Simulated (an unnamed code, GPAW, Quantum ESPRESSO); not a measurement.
# The valence band of W2C as photoemission sees it, part 2 of 8

Aim: the valence spectrum of W2C from He I to hard X-rays, and which orbitals make each feature.

unnamed code, Quantum ESPRESSO 7.5 and GPAW 26.7.0; DFT, PBE, plane-wave PAW, default files, scalar-relativistic (the session's first sound run).

So far: The structure; Self-consistent run, DOS and bands.

### Step 2. Self-consistent run, DOS and bands (continued)

Electrostatic potential energy in the ac plane at fractional y = 0.000, with atoms of C within 0.2 Å of it. With pseudopotentials it is smooth inside the atoms' cores, unlike the true potential.

Values in eV, 21 rows by 16 columns, each cell a mean:
```
-34 -34 -27  -1  14  17  18  17  17  17  18  17  14  -1 -27 -34
-27 -21  -6   9  15  16  15  14  13  14  15  16  15   9  -6 -21
  2   5  11  15  15  14  11   9   7   9  11  14  15  15  11   5
 17  17  17  17  15  11   7   2   1   2   7  11  15  17  17  17
 20  20  19  17  14  10   3  -2  -4  -2   3  10  14  18  19  20
 22  21  20  18  15  10   4  -1  -3  -1   4  10  15  18  20  21
 23  22  21  19  16  12   8   4   2   4   8  12  16  19  21  22
 23  23  22  21  19  16  13  11  10  11  13  16  19  21  22  23
 24  24  23  22  21  19  17  16  15  16  17  19  21  22  23  24
 24  24  24  23  22  20  19  18  18  18  19  20  22  23  24  24
 24  24  24  23  22  21  19  19  18  19  19  21  22  23  24  24
 24  24  23  22  21  19  17  16  16  16  17  19  21  22  23  24
 23  23  22  21  19  16  14  12  11  12  14  16  19  21  22  23
 23  22  21  19  17  13   9   5   4   5   9  13  17  19  21  22
 22  21  20  18  15  10   4  -1  -3  -1   4  10  15  18  20  21
 21  20  19  18  14  10   3  -2  -4  -2   3   9  14  18  20  20
 17  17  18  17  15  11   6   2   0   2   6  11  15  17  18  17
  4   7  12  15  15  14  11   8   7   8  11  14  15  15  12   7
-23 -18  -4  10  15  16  15  13  13  13  15  16  15  10  -4 -18
-34 -33 -24   0  14  17  17  17  17  17  17  17  14   0 -24 -33
-34 -34 -34  -6  13  17  19  18  18  18  19  17  13  -6 -34 -34
```
Columns run along a (3.1 Å; values clipped at the 3rd and 97th percentile), rows up along c (4.7 Å). Atoms in or near the plane, at fractional coordinates: C at (0.00, 0.00).

The spectra weight each projected shell by its atomic cross section (Dirac–Hartree–Slater) and angular factor, for linear light with the analyser at 0° from the polarisation. Broadening, on top of any smearing of the DOS itself: a Gaussian of 0.45 eV and a Lorentzian of 0.1 eV plus 0.03 times the binding energy (full widths), Fermi edge at 20 K. Curves are cut 10 eV under the photon energy, above any shell that the free atom's threshold puts out of reach, or at the lower edge of the window: 11.2 eV at 21.2 eV, 16.1 eV at 40.8 eV, 16.1 eV at 60 eV, 16.1 eV at 1486.7 eV and 16.1 eV at 8047.8 eV. A star in tables and legends marks shells that hold the states left over by the projection (1.2 % of the filled ones), a stand-in for orbitals that the files don't project on. Dipole terms alone, which is rough above 3 keV; no background, satellites or final-state effects.

Share of each shell in the spectrum's area (%), by photon energy:

```csv
shell,21.2 eV,40.8 eV,60 eV,1486.7 eV,8047.8 eV
W 6s,0.0,0.1,0.3,2.8,10.6
W 5d,76.1,77.6,74.1,93.5,86.9
C 2s,0.3,5.2,8.9,3.3,1.6
C 2p,23.2,16.9,16.6,0.1,0.0
```

Cross sections used, in Mb an electron:

| shell | 21.2 eV | 40.8 eV | 60 eV | 1486.7 eV | 8047.8 eV |
| --- | --- | --- | --- | --- | --- |
| W 6s | 0.033 | 0.013 | 0.014 | 2.4e-4 | 1.2e-5 |
| W 5d | 5.5 | 1.7 | 0.55 | 0.0015 | 1.9e-5 |
| C 2s | 0.58 | 0.56 | 0.38 | 3.1e-4 | 2.0e-6 |
| C 2p | 2.7 | 0.84 | 0.33 | 9.8e-6 | 1.2e-8 |

At the Fermi level the DOS is 1.42 states/eV a cell, and on the broadened curves W 5d holds 89 % of the total there.

### Step 3. With spin–orbit coupling

This step: DFT, PBE, plane-wave PAW, default files, with spin-orbit coupling (unnamed code).

Spin–orbit coupling splits and shifts levels of heavy atoms, so the bands are solved again with spinors.

input.yaml reads:

```yaml
crystal:
  lattice:
    - [3.070045642, 0.0, 0.0]
    - [-1.535022821, 2.6587375167, 0.0]
    - [0.0, 0.0, 4.678428]
  atoms:
    - { symbol: W, position: [0.6666666667, 0.3333333333, 0.253669] }
    - { symbol: W, position: [0.3333333333, 0.6666666667, 0.746331] }
    - { symbol: C, position: [0.0, 0.0, 0.0] }
kpoints:
  mp_grid: { grid: [12, 12, 8] }
  band_path:
    path:
      - [[0.0, 0.0, 0.0], [0.5, 0.0, 0.0], [0.333333, 0.333333, 0.0], [0.0, 0.0, 0.0], [0.0, 0.0, 0.5], [0.5, 0.0, 0.5], [0.333333, 0.333333, 0.5], [0.0, 0.0, 0.5]]
      - [[0.5, 0.0, 0.5], [0.5, 0.0, 0.0]]
      - [[0.333333, 0.333333, 0.5], [0.333333, 0.333333, 0.0]]
    npoints: 10
scf:
  occupations: { method: fermi_dirac, width: 0.05 }
  n_extra_bands: 20
hamiltonian:
  xc: pbe
  pseudopotentials: { kind: paw_fr }
output:
  forces: true
  stress: true
  dos:
    projected: true
    de: 0.05
    e_range: [-30, 12]
    nscf_kmesh: { grid: [24, 24, 14] }
    method: { smearing: { sigma: 0.08, scheme: gaussian } }
  fatbands: true
magnetization:
  noncollinear: true
  spin_orbit: true
```

Started as:

```console
dft run input.yaml --threads 2 --pin off --max-ram 6144MiB --backend cpu --events-out ev --progress --plain --runs-dir out
```

Numbers of over 12 decimals in the logs are rounded to 6 here.

Log:

```text
[...]
non-collinear run that drives no moment, with spin-orbit: no starting moment large enough to seed its density (crystal.atoms[].spin), no starting occupations that ask for one, no magnetisation constraint and no magnetic field, so the semilocal B_xc is pinned to zero
Crystal: 3 atoms, lattice volume = 38.187 Å³
Basis set: ecut = 420 eV, 735 PW (Γ), exchange–correlation on 48×48×64 points (8 copies of the dense FFT grid, shifted against one another)
Bands: 52, of which v1, the nominal top of the filled ones, is band 32 counted from 1 (31 counted from 0)
Symmetry: 12 space group operations + 12 with time reversal
[...]
k-points: 131 of 1152
Projection manifold: j_resolved (fully-relativistic pseudo-atomic orbitals)
[...]
SCF iter   1: F=—  HF=-21071.236867 eV  |F-HF|=—  |Δ(HF+E_count)|=         —  Δρ=1.06e-1  dr2=6.20e0  dr2_m=0.00e0 (ungated)  ethr=3.10e-3  |M|=0.00e0 ∫|m|=0.00e0 μB  |m|>n=0.0e0 m-floor=0.0e0 τ_xc=0.0e0  β_m=0.30  ⟨swp⟩=5.6  Hψ=15378  notcnv=0  defer=482
[...]
SCF iter   8: F=-21069.716038 eV  HF=-21069.716038 eV  |F-HF|=1.09e-8  |Δ(HF+E_count)|=   6.50e-8  Δρ=7.50e-6  dr2=1.72e-8  dr2_m=0.00e0 (ungated)  ethr=3.13e-10  |M|=0.00e0 ∫|m|=0.00e0 μB  |m|>n=0.0e0 m-floor=0.0e0 τ_xc=0.0e0  ⟨swp⟩=11.3  Hψ=16258  notcnv=0
SCF 1 converged in 8 iterations: F = -21069.716038 eV  dr2 = 1.72e-8
[...]
NSCF: frozen V_eff on 93 k-points
[...]
SCF converged after 8 iterations
Magnetization: |M| = 0.0000 μB,  M = (+0.0000, +0.0000, +0.0000) μB
Absolute magnetization: 0.0000 μB (∫|m|)
  site 0: m = (+0.0000, +0.0000, +0.0000) μB, |m| = 0.0000 μB  (R = 0.88 Å)
  site 1: m = (+0.0000, +0.0000, +0.0000) μB, |m| = 0.0000 μB  (R = 0.88 Å)
  site 2: m = (+0.0000, +0.0000, +0.0000) μB, |m| = 0.0000 μB  (R = 0.88 Å)
Free energy (F): -21069.716038 eV
[...]
Internal energy: -21069.702889 eV  (E = F + TS)
E sigma→0 (E₀):  -21069.709464 eV
Entropy (-TS):   -0.013149 eV (-4.383 meV/atom)
Fermi energy:    21.387800 eV
[...]
--- Forces (eV/Å), atoms counted from 1 ---
  atom   1  W     -0.00000000     0.00000000    -0.10666191
  atom   2  W      0.00000000    -0.00000000     0.10666191
  atom   3  C     -0.00000000     0.00000000     0.00000000
  max |Σ_I F_I| component: 1.31e-30 eV/Å
--- Stress (GPa, compression-positive) ---
       -2.331727       0.000000       0.000000
        0.000000      -2.331727      -0.000000
        0.000000      -0.000000      -1.992722
  P = ⅓ Tr σ = -2.2187 GPa (-22.187 kbar)
--- Band table (eV; the first three rows and the last of 131) ---
  k-point 0: bands = [... 28 lower, 19.6280, 19.6280, 20.2896, 20.2896, 20.4050, 20.4050, 20.5584, 20.5584, ... 16 higher]
  k-point 1: bands = [... 28 lower, 19.5282, 19.5282, 20.0827, 20.0827, 20.5037, 20.5037, 20.6984, 20.6984, ... 16 higher]
  k-point 2: bands = [... 28 lower, 19.2028, 19.2028, 19.6767, 19.6767, 21.0257, 21.0257, 21.2260, 21.2260, ... 16 higher]
  k-point 130: bands = [... 28 lower, 18.6119, 18.6119, 20.9115, 20.9115, 21.8776, 21.8776, 21.8798, 21.8798, ... 16 higher]
```

Elapsed: 3.7 min, on 2 threads of Arm Neoverse V1, shared host; peak memory 1.4 GiB.

This step gave:

* free energy: -21069.7160 eV
* energy at zero smearing: -21069.7095 eV
* smearing term TS: 0.01315 eV
* Fermi energy: 21.39 eV
* pressure: -2.219 GPa
* share of occupied states in no projected shell: 0.0131 of the occupied states in the window
* DOS at the Fermi level: 1.405 states/eV/cell

The electronic bands at the labelled points (eV, zero at the Fermi level; # counts the bands kept):

```csv
point,#13,#14,#15,#16,#17,#18,#19,#20
Γ,-1.08,-1.08,-0.96,-0.96,-0.81,-0.81,0.51,0.51
halfway,-1.06,-1.06,0.17,0.17,0.26,0.26,2.24,2.24
M,1.30,1.30,2.25,2.25,2.48,2.48,2.98,2.98
halfway,0.96,0.96,1.47,1.47,2.31,2.31,2.64,2.64
K,0.87,0.87,0.91,0.91,2.04,2.04,2.33,2.33
halfway,-0.72,-0.72,0.13,0.13,1.13,1.13,2.02,2.02
Γ,-1.08,-1.08,-0.96,-0.96,-0.81,-0.81,0.51,0.51
halfway,-1.69,-1.69,-0.34,-0.34,-0.14,-0.14,1.29,1.29
A,-2.12,-2.12,0.98,0.98,1.15,1.15,1.60,1.60
halfway,-1.11,-1.11,0.72,0.72,0.76,0.76,1.13,1.13
L,-0.48,-0.48,0.24,0.24,1.96,1.96,2.51,2.51
halfway,-1.53,-1.53,1.14,1.14,1.73,1.73,2.07,2.07
H,-0.46,-0.46,0.51,0.51,0.51,0.51,3.30,3.30
halfway,-1.28,-1.28,0.22,0.22,0.65,0.65,1.98,1.98
A,-2.12,-2.12,0.98,0.98,1.15,1.15,1.60,1.60
jump to L,-0.48,-0.48,0.24,0.24,1.96,1.96,2.51,2.51
halfway,0.44,0.44,1.21,1.21,1.92,1.92,2.65,2.65
M,1.30,1.30,2.25,2.25,2.48,2.48,2.98,2.98
jump to H,-0.46,-0.46,0.51,0.51,0.51,0.51,3.30,3.30
halfway,0.64,0.64,0.86,0.86,0.97,0.97,2.45,2.45
K,0.87,0.87,0.91,0.91,2.04,2.04,2.33,2.33
```

Of the projections kept (W s, W d, C s, C p, not projected), the largest for each band there; the rest of the weight can lie on other orbitals:

| point | #13 | #14 | #15 | #16 | #17 | #18 | #19 | #20 |
| --- | --- | --- | --- | --- | --- | --- | --- | --- |
| Γ | W d 0.99 | W d 0.99 | W d 0.98 | W d 0.98 | W d 0.99 | W d 0.99 | W d 0.87 | W d 0.87 |
| M | W d 0.80 | W d 0.80 | W d 0.58 | W d 0.58 | W d 0.99 | W d 0.99 | W d 0.69 | W d 0.69 |
| K | W d 0.58 | W d 0.58 | W d 0.56 | W d 0.56 | W d 0.96 | W d 0.96 | W d 0.95 | W d 0.95 |
| Γ | W d 0.99 | W d 0.99 | W d 0.98 | W d 0.98 | W d 0.99 | W d 0.99 | W d 0.87 | W d 0.87 |
| A | W d 0.99 | W d 0.99 | W d 0.98 | W d 0.98 | W d 0.99 | W d 0.99 | W d 0.98 | W d 0.98 |
| L | W d 0.99 | W d 0.99 | W d 0.62 | W d 0.62 | W d 0.96 | W d 0.96 | W d 0.98 | W d 0.98 |

The two runs compared:

| quantity | this run | base run | difference |
| --- | --- | --- | --- |
| DOS at the Fermi level (states/eV/cell) | 1.405 | 1.4166 | -0.0116 |

Of the bands kept, 6 cross the Fermi level on this path (spinor bands, one electron each).

### Step 4. With PBEsol

This step: DFT, PBEsol, plane-wave PAW, default files, scalar-relativistic (unnamed code).

The run is repeated with PBEsol on the same cell, to see how much the levels hang on the functional.

input.yaml: that of step 3 with these lines changed.

```diff
@@ -19,6 +19,6 @@
   occupations: { method: fermi_dirac, width: 0.05 }
-  n_extra_bands: 20
+  n_extra_bands: 10
 hamiltonian:
-  xc: pbe
-  pseudopotentials: { kind: paw_fr }
+  xc: pbesol
+  pseudopotentials: { kind: paw }
 output:
@@ -31,6 +31,2 @@
     nscf_kmesh: { grid: [24, 24, 14] }
-    method: { smearing: { sigma: 0.08, scheme: gaussian } }
   fatbands: true
-magnetization:
-  noncollinear: true
-  spin_orbit: true
```

Log:

```text
[...]
Crystal: 3 atoms, lattice volume = 38.187 Å³
Basis set: ecut = 420 eV, 735 PW (Γ), exchange–correlation on 48×48×64 points (8 copies of the dense FFT grid, shifted against one another)
Bands: 26, of which v1, the nominal top of the filled ones, is band 16 counted from 1 (15 counted from 0)
Symmetry: 12 space group operations
[...]
k-points: 131 of 1152
[...]
SCF iter   1: F=—  HF=-20759.850065 eV  |F-HF|=—  |Δ(HF+E_count)|=         —  Δρ=9.79e-3  dr2=3.29e-2  ethr=1.77e-3  ⟨swp⟩=5.8  Hψ=16185  notcnv=0  defer=23
[...]
SCF iter   7: F=-20759.842538 eV  HF=-20759.842538 eV  |F-HF|=1.50e-9  |Δ(HF+E_count)|=   4.48e-8  Δρ=1.93e-6  dr2=2.21e-9  ethr=3.13e-10  ⟨swp⟩=9.1  Hψ=12581  notcnv=0
SCF 1 converged in 7 iterations: F = -20759.842538 eV  dr2 = 2.21e-9
[...]
SCF converged after 7 iterations
Free energy (F): -20759.842538 eV
[...]
Internal energy: -20759.829576 eV  (E = F + TS)
E sigma→0 (E₀):  -20759.836057 eV
Entropy (-TS):   -0.012962 eV (-4.321 meV/atom)
Fermi energy:    21.192492 eV
[...]
--- Forces (eV/Å), atoms counted from 1 ---
  atom   1  W      0.00000000     0.00000000    -0.24416569
  atom   2  W      0.00000000    -0.00000000     0.24416569
  atom   3  C     -0.00000000     0.00000000     0.00000000
  max |Σ_I F_I| component: 1.31e-30 eV/Å
--- Stress (GPa, compression-positive) ---
      -10.185627       0.000000       0.000000
        0.000000     -10.185627      -0.000000
        0.000000      -0.000000     -10.130759
  P = ⅓ Tr σ = -10.1673 GPa (-101.673 kbar)
--- Band table (eV; the first three rows and the last of 131) ---
  k-point 0: bands = [... 12 lower, 17.2288, 19.6842, 19.8025, 19.8025, 20.0916, 20.0916, 21.7222, 21.7222, ... 6 higher]
  k-point 1: bands = [... 12 lower, 17.2691, 19.5019, 19.6199, 19.6199, 20.2785, 20.2785, 22.0042, 22.0042, ... 6 higher]
  k-point 2: bands = [... 12 lower, 17.4143, 19.1093, 19.2478, 19.2478, 20.8665, 20.8665, 22.5245, 22.5245, ... 6 higher]
  k-point 130: bands = [... 12 lower, 18.1100, 18.4254, 18.4254, 20.7143, 21.6807, 21.6807, 24.5376, 24.5376, ... 6 higher]
```

Run time: 18 s. Hardware: 2 threads; peak memory 0.57 GiB; 34 s of CPU time.

This step gave:

| Item | Value |
| --- | --- |
| free energy | -20759.8425 eV |
| energy at zero smearing | -20759.8361 eV |
| smearing term TS | 0.01296 eV |
| Fermi energy | 21.19 eV |
| pressure | -10.17 GPa |
| share of occupied states in no projected shell | 0.0126 of the occupied states in the window |
| DOS at the Fermi level | 1.404 states/eV/cell |

Electronic bands along the path, in eV, zero at the Fermi level; # counts the bands kept:

| point | #4 | #5 | #6 | #7 | #8 | #9 | #10 | #11 |
| --- | --- | --- | --- | --- | --- | --- | --- | --- |
| Γ | -3.95 | -1.49 | -1.37 | -1.37 | -1.08 | -1.08 | 0.55 | 0.55 |
| halfway | -4.12 | -3.37 | -2.31 | -1.05 | 0.17 | 0.19 | 2.29 | 2.29 |
| M | -5.45 | -3.42 | -1.75 | 1.37 | 2.24 | 2.57 | 3.01 | 3.18 |
| halfway | -4.86 | -3.62 | -2.55 | 1.01 | 1.50 | 2.30 | 2.71 | 2.90 |
| K | -4.28 | -3.53 | -3.53 | 0.91 | 0.91 | 2.23 | 2.26 | 2.26 |
| halfway | -4.00 | -3.95 | -2.51 | -0.70 | 0.10 | 1.12 | 2.01 | 3.44 |
| Γ | -3.95 | -1.49 | -1.37 | -1.37 | -1.08 | -1.08 | 0.55 | 0.55 |
| halfway | -3.76 | -2.07 | -1.93 | -1.93 | -0.31 | -0.31 | 1.35 | 1.35 |
| A | -3.25 | -2.80 | -2.32 | -2.32 | 1.02 | 1.02 | 1.62 | 1.62 |
| halfway | -3.99 | -3.58 | -2.72 | -1.12 | 0.73 | 0.81 | 1.10 | 1.60 |
| L | -4.12 | -2.63 | -2.45 | -0.48 | 0.27 | 2.00 | 2.56 | 2.82 |
| halfway | -3.38 | -2.88 | -2.09 | -1.56 | 1.15 | 1.75 | 2.10 | 3.38 |
| H | -3.07 | -2.75 | -2.75 | -0.46 | 0.50 | 0.50 | 3.36 | 3.36 |
| halfway | -3.56 | -3.27 | -3.02 | -1.30 | 0.27 | 0.61 | 2.02 | 2.22 |
| A | -3.25 | -2.80 | -2.32 | -2.32 | 1.02 | 1.02 | 1.62 | 1.62 |
| jump to L | -4.12 | -2.63 | -2.45 | -0.48 | 0.27 | 2.00 | 2.56 | 2.82 |
| halfway | -4.81 | -3.13 | -1.98 | 0.47 | 1.26 | 1.92 | 2.72 | 2.91 |
| M | -5.45 | -3.42 | -1.75 | 1.37 | 2.24 | 2.57 | 3.01 | 3.18 |
| jump to H | -3.07 | -2.75 | -2.75 | -0.46 | 0.50 | 0.50 | 3.36 | 3.36 |
| halfway | -3.74 | -3.16 | -3.16 | 0.77 | 0.87 | 0.87 | 2.51 | 2.51 |
| K | -4.28 | -3.53 | -3.53 | 0.91 | 0.91 | 2.23 | 2.26 | 2.26 |

Of the projections kept (W s, W d, C s, C p, not projected), the largest for each band there; the rest of the weight can lie on other orbitals:

```csv
point,#4,#5,#6,#7,#8,#9,#10,#11
Γ,C s 0.45,W d 0.98,W d 0.99,W d 0.99,W d 0.99,W d 0.99,W d 0.90,W d 0.90
M,W d 0.98,W d 0.72,W d 0.70,W d 0.81,W d 0.58,W d 0.99,W d 0.69,W d 1.00
K,W d 0.96,W d 0.91,W d 0.91,W d 0.56,W d 0.56,W d 0.97,W d 0.97,W d 0.97
Γ,C s 0.45,W d 0.98,W d 0.99,W d 0.99,W d 0.99,W d 0.99,W d 0.90,W d 0.90
A,W d 0.94,W d 0.48,W d 0.99,W d 0.99,W d 0.99,W d 0.99,W d 1.00,W d 1.00
L,W d 0.93,W d 0.51,W d 0.49,W d 0.99,W d 0.63,W d 0.97,W d 1.00,W d 0.78
```

The DOS has structure finer than the step of the table below, so its rows give means over 1 eV, whole bins alone (the curve runs from -16.0 to 10.4 eV). Peaks (eV: height): total -5.7: 4.42, -3.7: 3.47, 1.6: 3.39, 2.5: 3.23; W 5d -5.7: 2.11, -3.7: 2.52, 1.6: 2.95, 2.5: 2.68; C 2p -7.7: 0.840, -5.7: 2.18, 4.5: 0.471; W 6s -7.8: 0.352, -3.7: 0.480, 7.0: 0.511, 8.5: 0.646; C 2s -12.7: 1.89.

* holds the states left over by the projection beside any projected weight of its own. Table of DOS by E, zero at the Fermi level; means over each step; values in states/eV/cell:

| E (eV) | total | W 5d | C 2p | W 6s | C 2s | W 6p* |
| --- | --- | --- | --- | --- | --- | --- |
| -15 | 0.00408 | 1.9e-5 | 8.5e-6 | 0.00217 | 0.00183 | 5.2e-5 |
| -14 | 0.415 | 0.0270 | 0.00530 | 0.166 | 0.203 | 0.0122 |
| -13 | 1.56 | 0.441 | 0.0148 | 0.169 | 0.886 | 0.0453 |
| -12 | 0.0205 | 0.00771 | 2.1e-5 | 1.1e-4 | 0.0121 | 6.1e-4 |
| -11 | 0 | 0 | 0 | 0 | 0 | 0 |
| -10 | 0 | 0 | 0 | 0 | 0 | 0 |
| -9 | 0.0894 | 0.0232 | 0.0331 | 0.0316 | 5.5e-4 | 9.4e-4 |
| -8 | 1.62 | 0.622 | 0.673 | 0.287 | 0.0145 | 0.0276 |
| -7 | 1.03 | 0.434 | 0.452 | 0.107 | 0.0119 | 0.0204 |
| -6 | 2.85 | 1.33 | 1.38 | 0.0677 | 0.00763 | 0.0565 |
| -5 | 0.834 | 0.591 | 0.223 | 0.00853 | 0.00178 | 0.0105 |
| -4 | 2.05 | 1.65 | 0.0859 | 0.208 | 0.0426 | 0.0677 |
| -3 | 2.31 | 1.83 | 0.175 | 0.188 | 0.0230 | 0.0997 |
| -2 | 1.54 | 1.23 | 0.0944 | 0.122 | 0.0437 | 0.0552 |
| -1 | 1.07 | 0.992 | 0.0515 | 0.00694 | 0.00312 | 0.0163 |
| 0 | 1.53 | 1.36 | 0.125 | 0.0168 | 0.00546 | 0.0297 |
| 1 | 2.29 | 1.95 | 0.219 | 0.0497 | 0.0150 | 0.0508 |
| 2 | 2.95 | 2.55 | 0.258 | 0.0696 | 0.0182 | 0.0538 |
| 3 | 1.94 | 1.54 | 0.228 | 0.0875 | 0.0201 | 0.0554 |
| 4 | 1.63 | 0.968 | 0.340 | 0.0859 | 0.132 | 0.103 |
| 5 | 1.20 | 0.631 | 0.321 | 0.0795 | 0.0927 | 0.0806 |
| 6 | 1.33 | 0.595 | 0.263 | 0.200 | 0.158 | 0.115 |
| 7 | 1.55 | 0.478 | 0.268 | 0.469 | 0.123 | 0.212 |
| 8 | 1.32 | 0.219 | 0.161 | 0.473 | 0.0624 | 0.405 |
| 9 | 0.917 | 0.0925 | 0.0745 | 0.266 | 0.0232 | 0.461 |

The two runs compared:

```csv
quantity,this run,base run,difference
DOS at the Fermi level (states/eV/cell),1.4038,1.4166,-0.0128
```

[end of part 2 of 8]

[Logs are printed without paths, hosts, clocks, repeated set-up lines and the standing remarks that a program may print on its own settings, such as how far it seeks lower states.]

[Hosts, paths, dates, database ids (printed as entryN), source tags and the programs' standing remarks are cut or masked in the printed files.]

[Maps of the electrostatic potential energy from the unnamed code leave out the sawtooth potential of an applied field or a dipole correction, so their vacuum need not be flat; work functions include it.]

[Peak lists hold at most the 14 tallest peaks of each spectrum; further lines can be left out.]
